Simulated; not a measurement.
# The substitutional impurity Ca_Sn in SnO2 (P4_2/mnm) at charge 0, part 2 of 2

One charge state (0) of a substitutional impurity in SnO2 (P4_2/mnm), run in a cell of 72 host atoms with 1 Sn taken out and 1 Ca put in.

Plane-wave PAW DFT, r2SCAN and PBEsol; relaxation and single points of a defect supercell.

So far: The structure; Relaxation, r2SCAN.

## Step 3: Levels and charges at this geometry

Level of this step: plane-wave PAW DFT, r2SCAN; single point of a neutral defect supercell on the structure relaxed with r2SCAN; PAW set soft_1.

The relaxed structure is kept and the sampling changed to a 2×2×2 shifted mesh. This run also reports how far each state near the gap is spread.

The sampling is now a 2×2×2 shifted mesh.

Contents of q0.point/input.yaml:

```yaml
crystal:
  checkpoint: "../q0.relax.run"
  host: checkpoint
basis:
  ecutwfc: 500
  xc_grid: 2
hamiltonian:
  xc: r2scan
  pseudopotentials: { kind: paw, paw: { folder: soft_1 } }
kpoints:
  mp_grid: { grid: [2, 2, 2], shift: [0.5, 0.5, 0.5] }
scf:
  occupations: { method: fermi_dirac, width: 0.01 }
  max_iter: 80
output:
  forces: true
  eigenvalues: true
  charged_corrections:
    epsilon: [4.6, 4.6, 4.91]
    static_epsilon: [13.48, 13.48, 10.42]
    defect_position: [0.5, 0.5, 0.666667]
  eigenstates: { localisation: true }
  populations: true
  band_densities: [{ bands: [v1, v1] }, { bands: [c1, c1] }]
  write_density: true
  write_potential: true
  volumetric_format: npy
  elf: true
checkpoint:
  read: "../q0.relax.run"
  write: "../q0.point.run"
  compress: false
  write_wavefunctions: false
  write_every: 100000
```

Command:

```
$ dft run input.yaml --threads 8 --pin off --max-ram 15073MiB --backend cpu --events-out ev --progress --plain --runs-dir out
```

Numbers of over 12 decimals in the logs are rounded to 6 here.

What it wrote:

```text
[...]
crystal.checkpoint: the structure is that of <dir>, a `relax` run, at its step 5: its result, under r2scan at a charge of 0 e; 72 atoms read, 0 with a starting moment; crystal.structure_sha256 for this input is
[...]
Crystal: 72 atoms, lattice volume = 869.415 Å³
Basis set: ecut = 500 eV, 22119 PW (Γ), exchange–correlation on 144×144×144 points (8 copies of the dense FFT grid, shifted against one another)
Bands: 382, of which v1, the nominal top of the filled ones, is band 310 counted from 1 (309 counted from 0)
Symmetry: 1 space group operations
[...]
k-points: 4 of 8 (time reversal used)
[...]
Stability of the state it starts from, as read at its close in the unpolarized treatment: not read negative (Ritz values of 1 − χ₀K, real part plus size of imaginary part, from 1.1 to 1.3, by its mixing steps under no symmetry)
[...]
SCF iter  10: F=-168011.326142 eV  HF=-168011.326142 eV  |F-HF|=4.10e-9  |Δ(HF+E_count)|=   1.62e-8  Δρ=2.12e-6  dr2=3.43e-8  dr2_τ=7.88e-9  ethr=1.61e-11  ⟨swp⟩=17.5  Hψ=12790  notcnv=0
SCF 1 converged in 10 iterations: F = -168011.326142 eV  dr2 = 3.43e-8
[...]
SCF converged after 10 iterations
Free energy (F): -168011.326142 eV
[...]
Internal energy: -168011.326134 eV  (E = F + TS)
E sigma→0 (E₀):  -168011.326138 eV
Entropy (-TS):   -0.000008 eV (-0.000 meV/atom)
Fermi energy:    8.541027 eV
[...]
--- Forces (eV/Å), atoms counted from 1 ---
  atom   1  Sn    -0.00178999    -0.00344359    -0.01884499
  atom   2  Sn     0.00600802     0.00147946     0.01589393
  [... 15 atoms left out ...]
  atom  18  O     -0.00551333    -0.00443851    -0.00206276
  [... 9 atoms left out ...]
  atom  28  O      0.00837135     0.00341693     0.00683894
  [... 5 atoms left out ...]
  atom  34  O     -0.00326793    -0.00740700    -0.00731068
  [... 10 atoms left out ...]
  atom  45  O      0.00140352     0.00918059     0.00596776
  [... 5 atoms left out ...]
  atom  51  O     -0.00748220    -0.00395078    -0.00748013
  [... 2 atoms left out ...]
  atom  54  O     -0.00281964    -0.00039803    -0.00173866
  [... 1 atom left out ...]
  atom  56  Sn    -0.01474790    -0.01066522     0.01306151
  [... 5 atoms left out ...]
  atom  62  Sn     0.01668568     0.00556986    -0.01174785
  [... 5 atoms left out ...]
  atom  68  Ca    -0.00255039    -0.00197732     0.00063254
  [... 2 atoms left out ...]
  atom  71  O      0.00621356     0.00520670     0.00281779
  [... 1 atom left out ...]
  max |Σ_I F_I| component: 7.26e-4 eV/Å
--- Band table (eV) ---
[...]
[... further k-points left out ...]
--- Löwdin populations: 72 sites ---
  site symbol       q [e]
     0     Sn     12.1398
     1     Sn     12.1374
  [... 15 atoms left out ...]
    17      O      6.9176
  [... 9 atoms left out ...]
    27      O      6.9087
  [... 5 atoms left out ...]
    33      O      6.9084
  [... 10 atoms left out ...]
    44      O      6.9085
  [... 5 atoms left out ...]
    50      O      6.9087
  [... 2 atoms left out ...]
    53      O      6.8514
  [... 1 atom left out ...]
    55     Sn     12.1457
  [... 5 atoms left out ...]
    61     Sn     12.1458
  [... 5 atoms left out ...]
    67     Ca      8.2310
  [... 2 atoms left out ...]
    70      O      6.9178
  [... 1 atom left out ...]
  spilling = 0.005255 (of n_electrons = 620.000000)
--- Band densities, each state counted as filled ---
  window                                       electrons  max residual (eV)  cut levels
  bands: [v1, v1]                               2.000000             1.1e-9           0
  bands: [c1, c1]                               2.000000             1.5e-5           0
```

Wall time 2.1 min (8 threads of Arm Neoverse V1, shared host); peak memory 7.4 GiB.

The column dr2 measures how far the density is from self-consistency, as an energy; F and HF (Harris–Foulkes) agree once it is small.

Under r2SCAN at a 2×2×2 shifted mesh the largest force component on this structure is 0.02 eV/Å.

States next to the filling edge at the first k-point, on the run's own zero (eigenstates.tsv). The participation number counts the atoms that a state is spread over, of 72; bands count from 0.

| spin | band | energy (eV) | occupation | participation | largest share on | share |
| --- | --- | --- | --- | --- | --- | --- |
| both | 304 | 8.218 | 2.00 | 25.0 | O71 | 0.11 |
| both | 305 | 8.265 | 2.00 | 26.3 | O34 | 0.07 |
| both | 306 | 8.293 | 2.00 | 26.4 | O51 | 0.08 |
| both | 307 | 8.392 | 2.00 | 17.2 | O18 | 0.11 |
| both | 308 | 8.392 | 2.00 | 17.7 | O18 | 0.10 |
| both | 309 | 8.432 | 2.00 | 13.9 | O45 | 0.12 |
| both | 310 | 8.654 | 0.00 | 32.5 | O34 | 0.06 |
| both | 311 | 11.812 | 0.00 | 68.0 | Sn1 | 0.02 |
| both | 312 | 13.220 | 0.00 | 46.3 | Sn32 | 0.04 |
| both | 313 | 13.438 | 0.00 | 50.1 | Sn13 | 0.04 |
| both | 314 | 13.526 | 0.00 | 59.3 | Sn67 | 0.03 |

Under r2SCAN at the first k-point of a 2×2×2 shifted mesh, the highest filled state is spread over 14 of 72 atoms, and the lowest empty one, 0.22 eV above it, is spread over 33 of 72 atoms.

Valence electrons by atom (Löwdin), nearest atoms first, with the excess over far atoms of the same element, which can also hold differences between inequivalent host sites (the log counts sites from 0):

| atom | distance from the centre (Å) | electrons | excess |
| --- | --- | --- | --- |
| Ca68 | 0.00 | 8.231 | - |
| O71 | 2.19 | 6.918 | 0.064 |
| O18 | 2.19 | 6.918 | 0.064 |
| O51 | 2.24 | 6.909 | 0.055 |
| O45 | 2.24 | 6.908 | 0.055 |
| O34 | 2.25 | 6.908 | 0.055 |
| O28 | 2.25 | 6.909 | 0.055 |
| Sn56 | 3.21 | 12.146 | 0.008 |

Smooth density of the highest filled band in the ab plane at fractional z = 0.667, through the centre, with atoms of Sn and O and Ca within 0.45 Å of it.

Ten steps, logarithmic in the rise over the least value, from '0' (0.00 Å⁻³) to '9' (0.11 Å⁻³), each cell a mean:
```
000000000000000000000000000
000000001100000000000000000
000000013410000000000021000
000000013542000000000022100
000000000332000011100001100
000000000110001244310000000
001210000000001468621000000
002441000000001479864200000
001254100000000246985300000
000022100000000004764200000
000000000000000002332100000
000000000000000000000000000
000000112100000000000000000
000000245420000000000111000
000001368721000000000242000
000001479985200000000244310
000000234996300000000013210
000000003664200000000001100
000000001332100012100000000
001220000000000135210000000
000121000000000023420000000
000011000000000001310000000
000000000000000000000000000
000000000000000000000000000
```
Columns run along a (9.5 Å), rows up along b (9.5 Å). Atoms in or near the plane, at fractional coordinates: Sn at (0.00, 0.00), O at (0.15, 0.15), O at (0.34, 0.34), Sn at (0.00, 0.50), O at (0.15, 0.65), O at (0.35, 0.85), Sn at (0.50, 0.00), O at (0.65, 0.15), O at (0.85, 0.35), Ca at (0.50, 0.50), O at (0.66, 0.66), O at (0.85, 0.85).

Smooth density of the lowest empty band in the ab plane at fractional z = 0.667, through the centre, with atoms of Sn and O and Ca within 0.45 Å of it.

Ten steps, logarithmic in the rise over the least value, from '0' (0.00 Å⁻³) to '9' (0.15 Å⁻³), each cell a mean:
```
000000001100000000000111000
000000023320000000001243100
000000136620000000002475210
000000135764100000001357631
000000000664200011100026531
001110001332101234310012210
013440000000001468621000000
024764200000001479864200000
013577410000000246985200000
000155310000000014764200000
000022100000000001332100000
000000000000000000000000000
000000111100000000000110000
000000245420000000001232000
000001368731000000002574110
000001479985200000002567631
000000234996300000000126531
001100003664200012100013210
013430001332100245300000000
024752100000001367421000000
013576310000000235752000000
000255210000000004542000000
000122100000000001211000000
000000000000000000000000000
```
Columns run along a (9.5 Å), rows up along b (9.5 Å). Atoms in or near the plane, at fractional coordinates: Sn at (0.00, 0.00), O at (0.15, 0.15), O at (0.34, 0.34), Sn at (0.00, 0.50), O at (0.15, 0.65), O at (0.35, 0.85), Sn at (0.50, 0.00), O at (0.65, 0.15), O at (0.85, 0.35), Ca at (0.50, 0.50), O at (0.66, 0.66), O at (0.85, 0.85).

Electrostatic potential energy in the ab plane at fractional z = 0.667, through the centre, with atoms of Sn and O and Ca within 0.45 Å of it. With pseudopotentials it is smooth inside the atoms' cores, unlike the true potential.

Ten even steps from '0' (-31 eV) to '9' (16 eV), each cell a mean:
```
953799999973497358999998537
235899999776322478999976642
678999983126766789999610377
999999971005999999999500279
999999884138999999998732599
999998888899999999988888999
999756889999999984368899999
996101799999999950028999999
886001799999989951038999988
357536999998766786689999864
534799999986200479999998624
963799999984000168999998439
953799999985000278999998537
225899999987523689999987742
678999984248888899999611477
899999950017999999998400289
999999971038999999998622599
999998887789999999988888999
999757889999999985588899999
996102799999999830048999999
885002799998888830049999988
356436999987534664489999864
534799999974254368999998624
963799999973699348999998539
```
Columns run along a (9.5 Å; values clipped at the 3rd and 97th percentile), rows up along b (9.5 Å). Atoms in or near the plane, at fractional coordinates: Sn at (0.00, 0.00), O at (0.15, 0.15), O at (0.34, 0.34), Sn at (0.00, 0.50), O at (0.15, 0.65), O at (0.35, 0.85), Sn at (0.50, 0.00), O at (0.65, 0.15), O at (0.85, 0.35), Ca at (0.50, 0.50), O at (0.66, 0.66), O at (0.85, 0.85).

## Step 4: Single point, PBEsol

PBEsol on the same structure is run to see how far the result rests on the functional, though not on the errors that semilocal functionals share; the sampling changes too, to one point at (¼, ¼, ¼), so differences hold both changes.

The sampling is now one point at (¼, ¼, ¼).

Contents of q0.pbesol/input.yaml:

```yaml
crystal:
  checkpoint: "../q0.relax.run"
  host: checkpoint
basis:
  ecutwfc: 420
  xc_grid: 2
hamiltonian:
  xc: pbesol
  pseudopotentials: { kind: paw, paw: { folder: soft_1 }, xc_functional: pbe }
kpoints:
  mp_grid: { grid: [1, 1, 1], shift: [0.25, 0.25, 0.25] }
scf:
  occupations: { method: fermi_dirac, width: 0.01 }
  max_iter: 80
output:
  forces: true
  eigenvalues: true
  charged_corrections:
    epsilon: [4.6, 4.6, 4.91]
    static_epsilon: [13.48, 13.48, 10.42]
    defect_position: [0.5, 0.5, 0.666667]
checkpoint:
  write: "../q0.pbesol.run"
  compress: false
  write_wavefunctions: false
  write_every: 100000
```

What it wrote:

```text
[...]
Crystal: 72 atoms, lattice volume = 869.415 Å³
Basis set: ecut = 420 eV, 16953 PW (Γ), exchange–correlation on 128×128×144 points (8 copies of the dense FFT grid, shifted against one another)
Bands: 382, of which v1, the nominal top of the filled ones, is band 310 counted from 1 (309 counted from 0)
Symmetry: 1 space group operations
[...]
k-points: 1
[...]
SCF iter   1: F=—  HF=-165572.699241 eV  |F-HF|=—  |Δ(HF+E_count)|=         —  Δρ=6.95e-2  dr2=4.82e1  ethr=3.10e-3  ⟨swp⟩=8.0  Hψ=1768  notcnv=0  defer=30
[...]
SCF iter   5: F=—  HF=-165560.781950 eV  |F-HF|=—  |Δ(HF+E_count)|=   1.22e-2  Δρ=7.89e-4  dr2=8.67e-3  ethr=1.45e-5  ⟨swp⟩=2.0  Hψ=630  notcnv=0  defer=45
[...]
--- Forces (eV/Å), atoms counted from 1 ---
  atom   1  Sn     0.01143644     0.00989758    -0.00269417
  atom   2  Sn     0.00141840    -0.00272483    -0.00731899
  [... 15 atoms left out ...]
  atom  18  O      0.13480941     0.13566112     0.00062133
  [... 9 atoms left out ...]
  atom  28  O      0.09334583    -0.09518559     0.15859671
  [... 5 atoms left out ...]
  atom  34  O      0.09531308    -0.09243090    -0.15873716
  [... 10 atoms left out ...]
  atom  45  O     -0.09710722     0.09417014     0.15741263
  [... 5 atoms left out ...]
  atom  51  O     -0.09242035     0.09462770    -0.15907366
  [... 2 atoms left out ...]
  atom  54  O     -0.02210425    -0.02238210    -0.00048157
  [... 1 atom left out ...]
  atom  56  Sn    -0.00625551    -0.00230115     0.02172394
  [... 5 atoms left out ...]
  atom  62  Sn     0.00810264    -0.00267892    -0.02070486
  [... 5 atoms left out ...]
  atom  68  Ca    -0.00212574    -0.00183882     0.00074852
  [... 2 atoms left out ...]
  atom  71  O     -0.13417097    -0.13486089     0.00010851
  [... 1 atom left out ...]
  max |Σ_I F_I| component: 9.71e-5 eV/Å
--- Band table (eV) ---
[...]
[key lines of the parts left out:]
SCF converged after 10 iterations
Free energy (F): -165560.785117 eV
Fermi energy:    8.835319 eV
```

Elapsed: 18 s, on 8 threads; peak memory 1.9 GiB.

Under PBEsol at one point at (¼, ¼, ¼) the largest force component on this structure is 0.16 eV/Å, so it isn't at rest in these settings. Filled and empty levels lie 0.22 eV apart, against 0.22 eV under r2SCAN at the same k-points.

## Step 5: Results

```
charge                                                                 : 0
total moment                                                           : none, the run has no spin polarisation
energy gained in the first finished relaxation of this state as set up : 3.33 eV, from the randomly displaced start
largest displacement from the ideal sites (r2SCAN)                     : 0.18 Å
neighbours of Ca68 (r2SCAN)                                            : O 2.19, O 2.19, O 2.24, O 2.24, O 2.24, O 2.24 Å
move of Ca68 off its site                                              : 0.00 Å
highest filled state at the first k-point                              : spread over 14 of 72 atoms
lowest empty state at the first k-point                                : 0.22 eV above it, spread over 33 of 72 atoms
```

At charge 0 the cell relaxes by 3.33 eV from its start (a figure that depends in part on that start) in its first finished relaxation; after the last one (r2SCAN) atoms stand up to 0.18 Å from the ideal sites; at the first k-point the highest filled state is spread over 14 of 72 atoms and the lowest empty one lies 0.22 eV above it. place-levels (r2SCAN) holds charge 0 at 0 μB (lowest) and 2 μB (0.01 eV over the lowest), and puts (0/−1) at 0.02 eV above the valence top, with a gap of 1.80 eV. The energy fell by 3.329 eV from the randomly displaced start; against the sites as typed, O45 ends farthest off, by 0.18 Å, once the mean shift is taken out. What this leaves open: r2SCAN makes the gap too small and tends to spread out bound carriers; spin–orbit coupling, which can matter with heavy atoms, is left out.

[Logs are printed without paths, hosts, clocks, repeated set-up lines and the standing remarks that a program may print on its own settings, such as how far it seeks lower states.]

[Hosts, paths, dates, database ids (printed as entryN), source tags and the programs' standing remarks are cut or masked in the printed files.]

[A defect's name tells the site on which it was built; relaxed atoms can leave that site.]

[For some hosts the program warned that the k-mesh of the response run may be too coarse for force constants and the static dielectric constant; such warnings are not shown here.]
